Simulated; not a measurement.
# What goes wrong in a band-gap calculation: InSe (P-6m2)

Aim: a reference run on InSe (P-6m2), then inputs with one mistake each.

Calculated with an electronic-structure code; DFT, LDA, plane waves, PAW.

## (1) The structure

It takes space group P-6m2 (No. 187, hexagonal). Conventional cell: a = 3.975 Å, b = 3.975 Å, c = 16.264 Å, α = 90.00°, β = 90.00°, γ = 120.00°. In has 3 Se at 2.62 Å and 1 In at 2.74 Å nearest. Nearest to Se lie 3 In at 2.62 Å. Nearest to Se lie 3 In at 2.62 Å. Farther neighbours and most contacts between anions are not listed.

The structure was relaxed with LDA. The runs that relaxed it are not among those shown. The default PAW set here is soft_2. Its files were made with PBE.

## (2) The sound run: LDA bands

Levels along a band path, at the cheap level, show where the edges lie and whether the meshes to come will hold them.

input.yaml

```yaml
crystal:
  lattice:
    - [3.9748709455, 0.0, 0.0]
    - [-1.9874354728, 3.4423392156, 0.0]
    - [0.0, 0.0, 16.2636494814]
  atoms:
    - { symbol: In, position: [0.0, 0.0, 0.5842950809] }
    - { symbol: In, position: [0.0, 0.0, 0.4157049191] }
    - { symbol: In, position: [0.3333333333, 0.6666666667, 0.9156997426] }
    - { symbol: In, position: [0.3333333333, 0.6666666667, 0.0843002574] }
    - { symbol: Se, position: [0.6666666667, 0.3333333333, 0.8378264049] }
    - { symbol: Se, position: [0.6666666667, 0.3333333333, 0.1621735951] }
    - { symbol: Se, position: [0.3333333333, 0.6666666667, 0.6621026916] }
    - { symbol: Se, position: [0.3333333333, 0.6666666667, 0.3378973084] }
kpoints:
  mp_grid: { grid: [6, 6, 2] }
  band_path:
    path:
      - [[0.0, 0.0, 0.0], [0.5, 0.0, 0.0], [0.33333333, 0.33333333, 0.0], [0.0, 0.0, 0.0], [0.0, 0.0, 0.5], [0.5, 0.0, 0.5], [0.33333333, 0.33333333, 0.5], [0.0, 0.0, 0.5]]
      - [[0.5, 0.0, 0.5], [0.5, 0.0, 0.0]]
      - [[0.33333333, 0.33333333, 0.5], [0.33333333, 0.33333333, 0.0]]
    npoints: 10
hamiltonian:
  xc: lda
scf:
  occupations: { method: fermi_dirac, width: 0.02 }
  n_extra_bands: 6
output:
  eigenvalues: true
  forces: true
  stress: true
  write_density: true
  write_potential: true
  elf: true
  volumetric_format: npy
```

Run with:

```bash
$ dft run input.yaml --threads 3 --pin off --max-ram 92160MiB --backend cuda --events-out ev --progress --plain --runs-dir out --devices 1 --max-vram 13GiB
```

Numbers of over 12 decimals in the logs are rounded to 6 here.

The log of the run:

```text
scf.n_extra_bands = 6 over 58 filled bands (N_el = 116.0): the run solves 64 bands
GPUs: using 1 of 1 available (devices: 1).
Engine: dft, x86_64-unknown-linux-gnu
Pseudopotentials: kind: paw
Pseudopotential: In, paw, valence charge 13, recommended cutoff 420 eV (normal), In.paw
Pseudopotential: Se, paw, valence charge 16, recommended cutoff 420 eV (normal), Se.paw
Functional definition: SPW92
  exchange = slater_x
  correlation = pw_c
device memory: the entry about to start is reckoned to put 5.3 GiB on a device that reports 38.5 GiB free (of which the cap on the GPU budget leaves the run 13.0 GiB)
GPU FFT provider: cuFFT
GPU libraries: cuBLAS 13.8.2, cuFFT 12.4.0, cuSOLVER 12.3.4
Crystal: 8 atoms, lattice volume = 222.533 Å³
Basis set: ecut = 420 eV, 4387 PW (Γ)
Bands: 64, of which v1, the nominal top of the filled ones, is band 58 counted from 1 (57 counted from 0)
Symmetry: 12 space group operations
Space group: P-6m2 (ITA 187), of the structure as read, at distance tolerance 6.1e-5 Å
k-points: 14 of 72 (time reversal used)
Non-local potential: In, projectors of the file, l = 0: 2, l = 1: 2, l = 2: 2, l = 3: 2
Non-local potential: Se, projectors of the file, l = 0: 2, l = 1: 2, l = 2: 3, l = 3: 1
PAW form: soft (Blöchl's): semilocal exchange-correlation on the pseudo side does not see the compensation charge
PAW frozen core: In, regenerated for the run's functional, and the local potential with it (the file was generated under x = pbe(κ = 0.804, μ = 0.219515), c = pbe(β = 0.066725))
PAW frozen core: Se, regenerated for the run's functional, and the local potential with it (the file was generated under x = pbe(κ = 0.804, μ = 0.219515), c = pbe(β = 0.066725))
PAW one-centre angular grid: In, 590 points (default); XC on 64 Gauss nodes
PAW one-centre angular grid: Se, 590 points (default); XC on 64 Gauss nodes
Initial density: superposition of atomic densities (neutral atoms: chi_scale 0, normalization atom), corrected by the library's trained network
Initial wavefunctions: pseudopotential atomic-orbital guess
GPU buffer pool allocated for 87480 grid points (all kernels)
GPU transforms: local potential and band sums: pruned to the plane-wave sphere, on 25×27×120
Functional: x = slater, c = lda
SCF iter   1: F=—  HF=-43365.519456 eV  |F-HF|=—  |Δ(HF+E_count)|=         —  Δρ=6.89e-3  dr2=1.12e-1  ethr=1.77e-3  ⟨swp⟩=6.1  Hψ=3688  notcnv=0
preconditioner: auto → Resta (q_TF=auto, 2.448 Å⁻¹)  ε∞=3.9  [insulator: Δε(μ)=0.149 eV  Ē_g=12.722 eV  σ=0.020 eV  W_gap=0.95  n_scr=66 (ndim 8)  ℏωp=21.7 eV  f_vac=0.064  D(μ)=0.06/eV (n_scr^D=0)  ε∞_Penn≈3.9]
SCF iter   2: F=—  HF=-43365.491557 eV  |F-HF|=—  |Δ(HF+E_count)|=   2.79e-2  Δρ=2.90e-3  dr2=1.10e-2  ethr=9.64e-5  ⟨swp⟩=3.6  Hψ=1705  notcnv=0  defer=26
SCF iter   3: F=—  HF=-43365.489338 eV  |F-HF|=—  |Δ(HF+E_count)|=   2.22e-3  Δρ=8.66e-4  dr2=1.24e-3  ethr=9.44e-6  ⟨swp⟩=2.0  Hψ=1414  notcnv=0  defer=26
SCF iter   4: F=—  HF=-43365.489372 eV  |F-HF|=—  |Δ(HF+E_count)|=   3.43e-5  Δρ=2.07e-4  dr2=1.01e-4  ethr=1.07e-6  ⟨swp⟩=2.0  Hψ=1060  notcnv=0  defer=26
SCF iter   5: F=—  HF=-43365.488962 eV  |F-HF|=—  |Δ(HF+E_count)|=   4.10e-4  Δρ=4.73e-5  dr2=5.37e-6  ethr=8.72e-8  ⟨swp⟩=2.0  Hψ=1602  notcnv=0  defer=26
SCF iter   6: F=—  HF=-43365.489260 eV  |F-HF|=—  |Δ(HF+E_count)|=   2.98e-4  Δρ=1.00e-5  dr2=3.80e-7  ethr=4.63e-9  ⟨swp⟩=2.0  Hψ=1626  notcnv=0  defer=26
SCF iter   7: F=-43365.489260 eV  HF=-43365.489260 eV  |F-HF|=3.00e-8  |Δ(HF+E_count)|=   5.39e-8  Δρ=4.36e-6  dr2=7.81e-8  ethr=8.62e-11  ⟨swp⟩=13.4  Hψ=7558  notcnv=0
SCF 1 converged in 7 iterations: F = -43365.489260 eV  dr2 = 7.81e-8
[...]
device memory: the entry about to start is reckoned to put 4.5 GiB on a device that reports 38.2 GiB free (of which the cap on the GPU budget leaves the run 13.0 GiB)
NSCF: frozen V_eff on 93 k-points
SCF converged after 7 iterations
Free energy (F): -43365.489260 eV
Harris-Foulkes:  -43365.489260 eV  (|F-HF|=3.00e-8)
Internal energy: -43365.489180 eV  (E = F + TS)
E sigma→0 (E₀):  -43365.489220 eV
Entropy (-TS):   -0.000080 eV (-0.010 meV/atom)
Fermi energy:    7.801258 eV
--- Per-component energies (eV) ---
  E_band       = -1801.246468
  E_kinetic    = 1453.701126
  E_local      = -15472.615674  (includes V_loc(G=0)·N_el)
  E_nonlocal   = -875.679740
  E_hartree    = 7126.320166
  E_xc         = -1268.831714
  E_vxc        = -798.801838  (∫ρ·V_xc dr)
  E_paw        = -23370.256087  (= ΣΔE_a)
  E_vpaw       = -360.506409  (= ΣTr[D̂ρ^β])
  E_aug_tail   = -0.002296  (compensation charges beyond the density's cutoff)
  E_ewald      = -10968.132557
  E_core_change = 10.007595  (= ΣΔE_core)
  E_smearing   = -0.000080  (= −TS)
  E_closure    = 0.000000  (closes the sum)
  Σ components = -43365.489260   (vs F -43365.489260, Δ=0.00e0)
--- Forces (eV/Å), atoms counted from 1 ---
  atom   1  In     0.00000000    -0.00000000     0.00014344
  atom   2  In     0.00000000    -0.00000000    -0.00014344
  atom   3  In     0.00000000     0.00000000    -0.00015612
  atom   4  In     0.00000000     0.00000000     0.00015612
  atom   5  Se    -0.00000000     0.00000000    -0.00055278
  atom   6  Se    -0.00000000     0.00000000     0.00055278
  atom   7  Se    -0.00000000     0.00000000     0.00056687
  atom   8  Se    -0.00000000     0.00000000    -0.00056687
  max |Σ_I F_I| component: 1.39e-17 eV/Å
--- Stress (GPa, compression-positive) ---
       -0.003131       0.000000       0.000000
        0.000000      -0.003131      -0.000000
        0.000000      -0.000000      -0.013454
  P = ⅓ Tr σ = -0.0066 GPa (-0.066 kbar)
--- Band table (eV; the first three rows and the last of 14) ---
  k-point 0: bands = [... 54 lower, 6.4115, 6.5012, 6.5012, 7.7155, 7.8870, 9.4134, 9.6114, 9.6844, ... 2 higher]
  k-point 1: bands = [... 54 lower, 6.4669, 6.4669, 6.6103, 6.6579, 8.8028, 8.9060, 9.6688, 9.6972, ... 2 higher]
  k-point 2: bands = [... 54 lower, 6.1197, 6.2528, 6.4411, 7.4406, 9.2184, 9.7717, 10.2098, 10.3595, ... 2 higher]
  k-point 13: bands = [... 54 lower, 5.0572, 5.4396, 5.6484, 6.0677, 9.0641, 9.4090, 9.9001, 10.2316, ... 2 higher]
```

Elapsed: 15 s, on 1 × NVIDIA H100 80GB HBM3 (shared by 6 runs) with 3 threads of AMD EPYC 7R13 (Zen 3), shared host; peak memory 1 GiB.

Reading the cycles: dr2 is the Hartree energy of the density residual (eV), the measure of convergence; HF is the Harris–Foulkes estimate of the energy, which meets the free energy F at convergence.

This step gave:

```yaml
pressure: -0.006572 GPa
filled_bands: 58
gap: 0.1715 eV
valence_top_at: Γ
conduction_bottom_at: Γ
least_direct_gap: 0.1715 eV
```

The gap is direct, at Γ.

## (3) Faulty input 1

input.yaml, the sections that differ from step 2:

```yaml
kpoints:
  mp_grid: { grid: [6, 6, 2] }
  band_path:
    path:
      - [0.0, 0.0, 0.0]
      - [0.5, 0.0, 0.0]
      - [0.33333333, 0.33333333, 0.0]
      - [0.0, 0.0, 0.5]
      - [0.5, 0.0, 0.5]
      - [0.33333333, 0.33333333, 0.5]
    npoints: 1
scf:
  occupations: { method: fermi_dirac, width: 0.02 }
  n_extra_bands: 6
  max_iter: 60
output:
  eigenvalues: true
  forces: true
  stress: true
basis:
  ecutwfc: 100
# crystal, hamiltonian: as in step 2
```

The log of the run:

```text
Warning: basis.ecutwfc = 100 eV is below the records' recommended 420 eV, and the density's cutoff is lower with it unless basis.ecutrho_ratio is high enough to keep the records' density cutoff: compare with a run at a higher cutoff
[...]
GPUs: using 1 of 1 available (devices: 1).
[...]
GPU FFT provider: cuFFT
GPU libraries: cuBLAS 13.8.2, cuFFT 12.4.0, cuSOLVER 12.3.4
Crystal: 8 atoms, lattice volume = 222.533 Å³
Basis set: ecut = 100 eV, 525 PW (Γ)
Bands: 64, of which v1, the nominal top of the filled ones, is band 58 counted from 1 (57 counted from 0)
Symmetry: 12 space group operations
[...]
k-points: 14 of 72 (time reversal used)
[...]
GPU buffer pool allocated for 12150 grid points (all kernels)
[...]
SCF iter   1: F=—  HF=-42463.822115 eV  |F-HF|=—  |Δ(HF+E_count)|=         —  Δρ=7.18e-1  dr2=9.79e2  ethr=1.77e-3  ⟨swp⟩=6.1  Hψ=3635  notcnv=0
[...]
SCF iter  15: F=-41896.753626 eV  HF=-41896.753626 eV  |F-HF|=1.80e-8  |Δ(HF+E_count)|=   2.19e-8  Δρ=1.28e-6  dr2=1.91e-8  ethr=8.62e-11  ⟨swp⟩=8.1  Hψ=3099  notcnv=0
SCF 1 converged in 15 iterations: F = -41896.753626 eV  dr2 = 1.91e-8
[...]
NSCF: frozen V_eff on 6 k-points
SCF converged after 15 iterations
Free energy (F): -41896.753626 eV
[...]
Internal energy: -41896.739171 eV  (E = F + TS)
E sigma→0 (E₀):  -41896.746398 eV
Entropy (-TS):   -0.014455 eV (-1.807 meV/atom)
Fermi energy:    5.736891 eV
[...]
--- Forces (eV/Å), atoms counted from 1 ---
  atom   1  In    -0.00000000     0.00000000    -5.66451402
  atom   2  In    -0.00000000     0.00000000     5.66451402
  atom   3  In    -0.00000000     0.00000000     6.31519353
  atom   4  In    -0.00000000     0.00000000    -6.31519353
  atom   5  Se     0.00000000    -0.00000000     1.98491875
  atom   6  Se     0.00000000    -0.00000000    -1.98491875
  atom   7  Se     0.00000000    -0.00000000    -4.76225667
  atom   8  Se     0.00000000    -0.00000000     4.76225667
  max |Σ_I F_I| component: 1.11e-16 eV/Å
--- Stress (GPa, compression-positive) ---
       -2.052266       0.000000       0.000000
       -0.000000      -2.052266      -0.000000
        0.000000      -0.000000      -6.373561
  P = ⅓ Tr σ = -3.4927 GPa (-34.927 kbar)
--- Band table (eV; the first three rows and the last of 14) ---
  k-point 0: bands = [... 54 lower, 5.7261, 5.7261, 5.8235, 5.8235, 6.3419, 6.4913, 7.2590, 7.4037, ... 2 higher]
  k-point 1: bands = [... 54 lower, 6.0556, 6.0556, 6.2246, 6.2246, 6.5898, 6.9007, 7.3891, 7.4610, ... 2 higher]
  k-point 2: bands = [... 54 lower, 5.6001, 5.8378, 6.0029, 6.0115, 6.1703, 6.3948, 8.2265, 8.3706, ... 2 higher]
  k-point 13: bands = [... 54 lower, 4.1918, 4.3547, 4.7183, 4.9646, 5.4836, 5.6000, 9.9111, 9.9186, ... 2 higher]
```

It took 10 s on 1 × NVIDIA H100 80GB HBM3 (shared by 6 runs) with 3 threads; peak memory 0.96 GiB.

It printed:

| Quantity | Value |
| --- | --- |
| Fermi energy | 5.737 eV |
| pressure | -3.493 GPa |
| gap | -0.8419 eV |
| least direct gap | 0.04890 eV |

Question: What is the fault?

The run ended normally, though the input holds a fault or crude settings.

The fault: cutoff far too low. The basis can't hold the pseudo-orbitals, so levels and energy are far off. The gap by band count reads -0.84 eV (the bands overlap) against 0.17 eV.

[end of part 1 of 2]

[Paths, hosts, dates, memory and timing lines, banners, echoed tables and standing remarks are left out of the program output.]

[Logs are printed without paths, hosts, clocks, repeated set-up lines and the standing remarks that a program may print on its own settings, such as how far it seeks lower states.]

[Runs of the session that timed out or met a known fault of the program may be left out.]

[Cells called generated may have been cut or substituted from an entry of the Crystallography Open Database or the Materials Project.]

[Hosts, paths, dates, database ids (printed as entryN), source tags and the programs' standing remarks are cut or masked in the printed files.]
